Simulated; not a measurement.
Records of electronic-structure calculations.

## How settings change the result for CsCl-type VRu, displaced supercell (54 atoms)

The cell holds 54 atoms: 27 V and 27 Ru. Cell: a = 8.880 Å, b = 8.880 Å, c = 8.880 Å, α = 90.0°, β = 90.0°, γ = 90.0°. It derives from VRu (CsCl-type), repeated 3×3×3. CsCl-type VRu (a = 2.99 A), 3 x 3 x 3 conventional cells, isotropic strain -1 %; every coordinate displaced by a Gaussian of 0.05 A.

* method: Kohn-Sham DFT, PBE, PAW (set soft_2), plane waves (and 1 further level or step)
* program: unnamed code
* settings of one run: cutoff 420 eV, 2×2×2 k-mesh, cold occupations, smearing width 0.15 eV, collinear spin, threads 4, repeats 1×1×1, starting moments on V, summing to 27 μB
* cost: 4 runs, 29 min in all on 4 threads of Intel Xeon Platinum 8259CL at 2.50GHz (Skylake/Cascade Lake), shared host (the runs of this entry)
* notes: The program’s warnings: seeded moment not kept, slots ram shed and stability check not made. 182 levels are partly filled, by over 2 % (on the run’s k-points), as in a metal.
* free energy per atom: -4395.7232 eV/atom
* density: 9.732 g/cm³
* pressure: 14.08 GPa
* r.m.s. force component: 0.5413 eV/Å
* wall time of the 4 DFT runs: 29 min

No finished run tests a higher cutoff or a denser k-mesh on its own, so convergence there is open, and in a cell without a clear gap sampling can be the largest error. Of the numerical variants, cutoff 350 eV (0.30 %) stays within 1 % of the reference. Γ point alone (32 %) can't be judged, since the magnetic state or the way of reaching it differed too. The change to functional RPBE moves the forces by 16 meV/Å r.m.s. (3.0 %).

[Hosts, paths, dates, database ids (printed as entryN), source tags and the programs' standing remarks are cut or masked in the printed files.]
